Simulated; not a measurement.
# Al2O3 (R-3c):Te_O, thermodynamic levels from a 80-atom cell

Wanted: the transition levels of a substitutional impurity in Al2O3 (R-3c), from a cell of 80 host atoms with 1 O taken out and 1 Te put in.

Main program and level: unnamed code; place-levels on PBEsol runs: charge-transition levels and formation energies with image-charge correction and potential alignment at the atomic sites; PAW set soft_1.

The experiments to compare with:

For Al2O3, alpha (corundum) (high-purity reference sample), “Multi-petahertz electron interference in Cr:Al2O3 solid-state material” (2018, pmc:5906618) quotes earlier work: band gap (optical band gap of host from absorption) 8.7 eV [literature value quoted for a high-purity sample; optical absorption edge, temperature …].

Most raw output is cut from this account.

## (1) The structure

The cell holds 80 atoms: 32 Al, 47 O and 1 Te. Cell: a = 10.278 Å, b = 10.278 Å, c = 10.278 Å, α = 55.3°, β = 55.3°, γ = 55.3°. It derives from Al2O3 (space group R-3c). Nearest the centre at fractional (0.625, 0.278, 0.472): Te49 at 0.00 Å, Al2 at 1.86 Å, Al41 at 1.86 Å, Al53 at 1.97 Å, Al54 at 1.97 Å, O16 at 2.53 Å, O80 at 2.53 Å, O58 at 2.62 Å.

Known beforehand: the electronic dielectric constant, (3.29, 3.29, 3.26), and the static one, (9.66, 9.66, 11.75), from a response run on this crystal (DFPT, PBEsol) at that run's own cell.

The cell's shortest repeat is 9.5 Å.

## (2) What was run first

A transition level is the Fermi level at which two charge states cost the same, so each charge needs its own total energy, at its own relaxed structure.

Random displacements of about 0.05 Å break the site symmetry at the start, so that the relaxation can reach a distorted minimum if there is one. Forces are taken at one point at (¼, ¼, ¼). The cell holds 1 electron more than the neutral one, with a uniform background that keeps it neutral on the whole. The electron count is odd, so at least one spin is unpaired; this run locks the moment at 1 μB.

The sampling was tested on the host first: at the k-points planned (1x1x1 shifted 0.25 0.25 0.25) its energy lies 0.004 eV an atom from the dense-mesh value, under the bound of 0.02 eV set for this test; that bounds the host's error, not the defect's.

One state's input; the others differ in charge, spin, start and seed, and in occupations where the table says so.

qm1_M1.relax/input.yaml reads:

```yaml
crystal:
  lattice:
    - [4.77330533, 2.75586912, 8.67524507]
    - [-4.77330533, 2.75586912, 8.67524507]
    - [0.0, -5.51173823, 8.67524507]
  atoms:
    - { symbol: Al, position: [0.3239766, 0.3239766, 0.3239766] }
    - { symbol: Al, position: [0.4260234, 0.4260234, 0.4260234] }
[... 8 atom lines left out ...]
    - { symbol: Al, position: [0.3239766, 0.3239766, 0.8239766] }
[... 4 atom lines left out ...]
    - { symbol: O, position: [0.47208415, 0.125, 0.77791585] }
[... 1 atom line left out ...]
    - { symbol: O, position: [0.375, 0.22208415, 0.52791585] }
[... 1 atom line left out ...]
    - { symbol: O, position: [0.27791585, 0.47208415, 0.625] }
[... 5 atom lines left out ...]
    - { symbol: O, position: [0.47208415, 0.625, 0.27791585] }
[... 14 atom lines left out ...]
    - { symbol: Al, position: [0.8239766, 0.3239766, 0.3239766] }
[... 3 atom lines left out ...]
    - { symbol: O, position: [0.72208415, 0.02791585, 0.375] }
    - { symbol: O, position: [0.97208415, 0.125, 0.27791585] }
    - { symbol: O, position: [0.52791585, 0.375, 0.22208415] }
[... 1 atom line left out ...]
    - { symbol: Te, position: [0.625, 0.27791585, 0.47208415] }
    - { symbol: O, position: [0.77791585, 0.47208415, 0.125] }
[... 2 atom lines left out ...]
    - { symbol: Al, position: [0.5739766, 0.0739766, 0.5739766] }
    - { symbol: Al, position: [0.6760234, 0.1760234, 0.6760234] }
[... 2 atom lines left out ...]
    - { symbol: O, position: [0.52791585, 0.375, 0.72208415] }
    - { symbol: O, position: [0.875, 0.22208415, 0.52791585] }
[... 3 atom lines left out ...]
    - { symbol: Al, position: [0.9260234, 0.9260234, 0.4260234] }
[... 2 atom lines left out ...]
    - { symbol: O, position: [0.72208415, 0.52791585, 0.375] }
[... 7 atom lines left out ...]
    - { symbol: Al, position: [0.5739766, 0.5739766, 0.5739766] }
[... 6 atom lines left out ...]
    - { symbol: O, position: [0.77791585, 0.97208415, 0.625] }
  host:
    repeats: [2, 2, 2]
    atoms:
      - { symbol: Al, position: [0.6479532, 0.6479532, 0.6479532] }
      - { symbol: Al, position: [0.8520468, 0.8520468, 0.8520468] }
      # ... 8 more atoms of the perfect host
total_charge: -1
basis:
  ecutwfc: 420
  xc_grid: 2
hamiltonian:
  xc: pbesol
  pseudopotentials: { kind: paw, paw: { folder: soft_1 }, xc_functional: pbe }
kpoints:
  mp_grid: { grid: [1, 1, 1], shift: [0.25, 0.25, 0.25] }
magnetization:
  spin_polarized: true
  initial_magnetization: 1
  spin_locking: { lock_magnetization: hard }
scf:
  occupations: { method: fixed }
  max_iter: 100
output:
  forces: true
  charged_corrections:
    epsilon: [3.29, 3.29, 3.26]
    static_epsilon: [9.66, 9.66, 11.75]
    defect_position: [0.625, 0.277916, 0.472084]
relax:
  f_tol: 0.02
  max_steps: 80
  random_displacement: { amplitude: 0.05, seed: 1569 }
checkpoint:
  write: "../qm1_M1.relax.run"
  compress: false
  write_wavefunctions: true
  write_every: 100000
```

Run with:

```console
> dft run input.yaml --threads 4 --pin off --max-ram 7536MiB --backend cpu --events-out ev --progress --plain --runs-dir out
```

The relaxed structure is kept and the sampling changed to a 2×2×2 shifted mesh.

The run of this state that the levels use, under PBEsol:

qm1_M1.point/input.yaml reads:

```yaml
crystal:
  checkpoint: "../qm1_M1.relax.run"
  host: checkpoint
total_charge: -1
basis:
  ecutwfc: 420
  xc_grid: 2
hamiltonian:
  xc: pbesol
  pseudopotentials: { kind: paw, paw: { folder: soft_1 }, xc_functional: pbe }
kpoints:
  mp_grid: { grid: [2, 2, 2], shift: [0.5, 0.5, 0.5] }
magnetization:
  spin_polarized: true
  initial_magnetization: 1
  spin_locking: { lock_magnetization: hard }
scf:
  occupations: { method: fermi_dirac, width: 0.01 }
  max_iter: 100
output:
  forces: true
  eigenvalues: true
  charged_corrections:
    epsilon: [3.29, 3.29, 3.26]
    static_epsilon: [9.66, 9.66, 11.75]
    defect_position: [0.625, 0.277916, 0.472084]
  eigenstates: { localisation: true }
  populations: true
  efg: {}
  band_densities: [{ bands: [v1, v1] }, { bands: [c1, c1] }]
  write_density: true
  write_potential: true
  volumetric_format: npy
checkpoint:
  read: "../qm1_M1.relax.run"
  write: "../qm1_M1.point.run"
  compress: false
  write_wavefunctions: false
  write_every: 100000
```

Relaxations under PBEsol at one point at (¼, ¼, ¼); times on 4 threads of Arm Neoverse V1, shared host:

```
charge  moment (μB)  occupations    outcome  steps  largest displacement against the far atoms (Å)     time
    −1            1        fixed  converged      6                                            0.52  1.8 min
     0            0        fixed  converged      6                                            0.52     55 s
    +1            1        fixed  converged     14                                            1.12  4.2 min
```

Single points under PBEsol at a 2×2×2 shifted mesh; times on 4 threads of Arm Neoverse V1, shared host:

```
charge  moment (μB)  occupations    outcome     time
    −1            1  fermi-dirac  converged  2.6 min
     0            0  fermi-dirac  converged     67 s
    +1            1  fermi-dirac  converged  2.7 min
```

Distances (Å) from Te49 to the nearest atoms after relaxation with PBEsol:

```
charge  moment (μB)       1.       2.       3.       4.       5.      6.
    −1            1  Al 2.26  Al 2.26  Al 2.36  Al 2.36   O 2.77  O 2.77
     0            0  Al 2.26  Al 2.26  Al 2.35  Al 2.35   O 2.77  O 2.78
    +1            1  Al 2.34  Al 2.36  Al 2.38   O 2.40  Al 2.58  O 2.67
```

## (3) Placing the levels, PBEsol

A charged cell interacts with its images and the background, and its potential has another zero than the host's. place-levels removes the first by a point-charge model, screened by the static dielectric constant since the ions have relaxed around the charge, and the second by comparing potentials at atoms far from the defect.

The host is a run of the defect-free crystal in the same cutoffs, grids and k-points, so that basis and sampling errors cancel in part in the differences. The host is run in a cell of 10 atoms on a matching mesh. Its band edges are searched through the zone by a band path, so the gap is smaller than, or equal to, that on the mesh. Chemical potentials are energies per atom of O (O2 molecule) and Te (trigonal tellurium), run with the same functional and cutoff.

levels.point.yaml reads:

```yaml
host:
  run: host.point.run
states: [qm1_M1.point.run, q0.point.run, qp1_M1.point.run]
geometry_from:
  qm1_M1.point.run: qm1_M1.relax.run
  q0.point.run: q0.relax.run
  qp1_M1.point.run: qp1_M1.relax.run
  host.point.run: host.relax.run
chemical_potentials:
  O:
    energy: -558.291301
    dataset: <sha256 of the dataset>
  Te:
    energy: -6901.600714
    dataset: <sha256 of the dataset>
epsilon: [3.29, 3.29, 3.26]
static_epsilon: [9.66, 9.66, 11.75]
vertical:
  - { from: qm1_M1.point.run, to: qm1_M1.point_neutral.run }
  - { from: qp1_M1.point.run, to: qp1_M1.point_neutral.run }
```

Run with:

```console
> dft place-levels levels.point.yaml -- --threads 4 --pin off --max-ram 7536MiB
```

Elapsed: 0.38 s, on 4 threads of Arm Neoverse V1, shared host.

Levels between the charges placed, in eV above the valence top:

```
        gap (eV)  (+1/0)  (0/−1)
PBEsol      6.04    2.75    6.06
```

Corrections by state:

```
charge  moment (μB)  image terms and alignment (eV)  band filling (eV)                                ε used  over the lowest of its charge, as the program ranks them, band filling apart (eV)
    +1          1.0                           0.605                  -  principal values (9.66, 9.66, 11.75)                                                                              0.000
     0          0.0                           0.000                  -                                     -                                                                              0.000
    −1          1.0                          -0.316             -1.145  principal values (9.66, 9.66, 11.75)                                                                              0.000
```

The charged structures listed were also run neutral, and place-levels reads from each pair, by the potential or the spins, how wide the charge is by which they differ; that can be the carrier of either run.

```
charge  rms radius (Å)  spread where it is widest against the cell (Å)  wide from (Å)  reading
    +1             1.7                                            1.35           1.36   narrow
    −1             5.8                                            3.40           1.36     wide
```

The neutral runs of these pairs need not share the spin of the lowest neutral state, and very wide values only mean spread over the cell.

From the program's caveats on the states, each cut to its opening words:

- charge +1 (1 μB): its alignment with the host at atomic sites is doubtful: the mean over the far sites moves by -0.0731 eV from their farther parts to their nearer, more than [...]
- charge +1 (1 μB): its displacements don't fall off away from the defect: farther atoms stand 0.041 Å off the host's places
- charge −1 (1 μB): it parts from the run at its places by a charge that spreads by about 3.4 Å along one vector (1.4 Å or more is wide), by its potential at epsilon [3.29, 3.29, [...]
- charge −1 (1 μB): a band-filling correction moves a carrier to the host's band edge, which changes its energy by -1.145 eV
- charge −1 (1 μB): its displacements don't fall off away from the defect: farther atoms stand 0.023 Å off the host's places
- charge −1 (1 μB): its moments are held at its close (magnetization.spin_locking), by a field of 0.423 eV a Bohr magneton, and its energy and levels are of the state that this [...]

The host's formation energy from the elements is -3.093 eV per atom; it sets how far the chemical potentials can move.

Limit set by the element alone; other compounds of these elements are not counted. Chemical potentials from the elements' reference states: Al 0.00 eV, O -5.15 eV, Te 0.00 eV. Formation energies (Al-rich), with the Fermi level at the valence top and at the conduction bottom (gap 6.04 eV):

```
charge  at valence top (eV)  at conduction bottom (eV)  correction included (eV)
    +1                 6.29                      12.32                      0.60
     0                 9.03                       9.03                      0.00
    −1                15.10                       9.06                     -1.46
```

(Fermi level (eV), lowest formation energy (eV)): (0.00, 6.29), (0.55, 6.83), (1.10, 7.38), (1.65, 7.93), (2.19, 8.48), (2.74, 9.03), (3.30, 9.03), (3.84, 9.03), (4.39, 9.03), (4.94, 9.03), (5.49, 9.03), (6.04, 9.03)

Limit set by the element alone; other compounds of these elements are not counted. Chemical potentials from the elements' reference states: O 0.00 eV, Al -7.73 eV, Te 0.00 eV. Formation energies (O-rich), with the Fermi level at the valence top and at the conduction bottom (gap 6.04 eV):

```
charge  at valence top (eV)  at conduction bottom (eV)  correction included (eV)
    +1                11.44                      17.48                      0.60
     0                14.19                      14.19                      0.00
    −1                20.25                      14.21                     -1.46
```

```
Fermi level (eV)  lowest formation energy (eV)
            0.00                         11.44
            0.55                         11.99
            1.10                         12.54
            1.65                         13.09
            2.19                         13.64
            2.74                         14.18
            3.30                         14.19
            3.84                         14.19
            4.39                         14.19
            4.94                         14.19
            5.49                         14.19
            6.04                         14.19
```

## (4) The same at the relaxations' own k-points

The relaxations' own energies give the levels at their sampling, for comparison.

levels.relax_mesh.yaml reads:

```yaml
host:
  run: host.relax.run
states: [qm1_M1.relax.run, q0.relax.run, qp1_M1.relax.run]
chemical_potentials:
  O:
    energy: -558.291301
    dataset: <sha256 of the dataset>
  Te:
    energy: -6901.600714
    dataset: <sha256 of the dataset>
```

Run with:

```console
> dft place-levels levels.relax_mesh.yaml -- --threads 4 --pin off --max-ram 7536MiB
```

It took 0.13 s on 4 threads.

Levels between neighbouring charges, in eV above the valence top:

```
                        gap (eV)  (+1/0)  (0/−1)
one point at (¼, ¼, ¼)      6.04    2.77    6.07
  a 2×2×2 shifted mesh      6.04    2.75    6.06
```

Going from one point at (¼, ¼, ¼) to a 2×2×2 shifted mesh moves the levels that carry no band-filling term by up to 0.02 eV and formation energies against the elements by up to 0.03 eV; band-filling terms, which differ between samplings, are in these energies.

## (5) Summary of results

| Item | Value |
| --- | --- |
| gap of the host | 6.04 eV (PBEsol) |
| level (plus 1/0) | 2.75 eV above the valence top |
| level (0/minus 1) | 6.06 eV above the valence top, past the conduction bottom (7.21 eV above the valence top without the band-filling term) |
| lowest of the charges placed, just above the valence top (0.02 eV) | +1 |
| lowest of the charges placed, just below the conduction bottom (0.02 eV) | 0 |
| lowest formation energy at mid-gap of the charges run, Al-rich | 9.03 eV |
| lowest formation energy at mid-gap of the charges run, O-rich | 14.19 eV |

Of the charges placed (−1, 0 and +1), the lowest changes at 2.75 eV (+1/0) above the valence top, in a gap of 6.04 eV. Charges above +1 were not placed, so these runs say nothing of levels that involve them. States placed: +1 at 1 μB; 0 at 0 μB; −1 at 1 μB. Other spin states or structures, where not listed, weren't placed. The program finds carriers beyond a band edge of the host and adds a band-filling term at charge −1 (-1.14 eV); steps to such a charge show no bound level, and a defect level inside a band would be read the same way. Te is taken at its element; compounds, which aren't counted here, bound the chemical potentials and would shift these formation energies. Going from one point at (¼, ¼, ¼) to a 2×2×2 shifted mesh moves the levels that carry no band-filling term by up to 0.02 eV and formation energies against the elements by up to 0.03 eV; band-filling terms, which differ between samplings, are in these energies. The program doubts the alignment of potentials for at least one state, a sign that the cell is small. Limits: PBEsol makes the gap too small and tends to spread out bound carriers; where a gas molecule sets a chemical potential or the host's formation energy, its binding is uncorrected; spin–orbit coupling, which can matter with heavy atoms, is left out.

Computed beside measured:

```
                                                                                                 quantity  measured           PBEsol
band gap (least gap of the host; the measured gap is an optical one, which needn't be the least gap) (eV)       8.7  6.04 (-2.66 eV)
```

Measured values from pmc:5906618 (2018).

**Verdict.** The band gap is off by -2.66 eV: a clear miss. Local and semilocal functionals usually give gaps below the measured ones. An optical gap can lie under the band gap by the exciton's binding. Zero-point and thermal motion shift the measured gap.

[Logs are printed without paths, hosts, clocks, repeated set-up lines and the standing remarks that a program may print on its own settings, such as how far it seeks lower states.]

[Hosts, paths, dates, database ids (printed as entryN), source tags and the programs' standing remarks are cut or masked in the printed files.]

[Where a table of states has a column of steps, it counts the stored structures, which are thinned; the runs took as many ionic steps or more.]

[A defect's name tells the site on which it was built; relaxed atoms can leave that site.]

[For some hosts the program warned that the k-mesh of the response run may be too coarse for force constants and the static dielectric constant; such warnings are not shown here.]
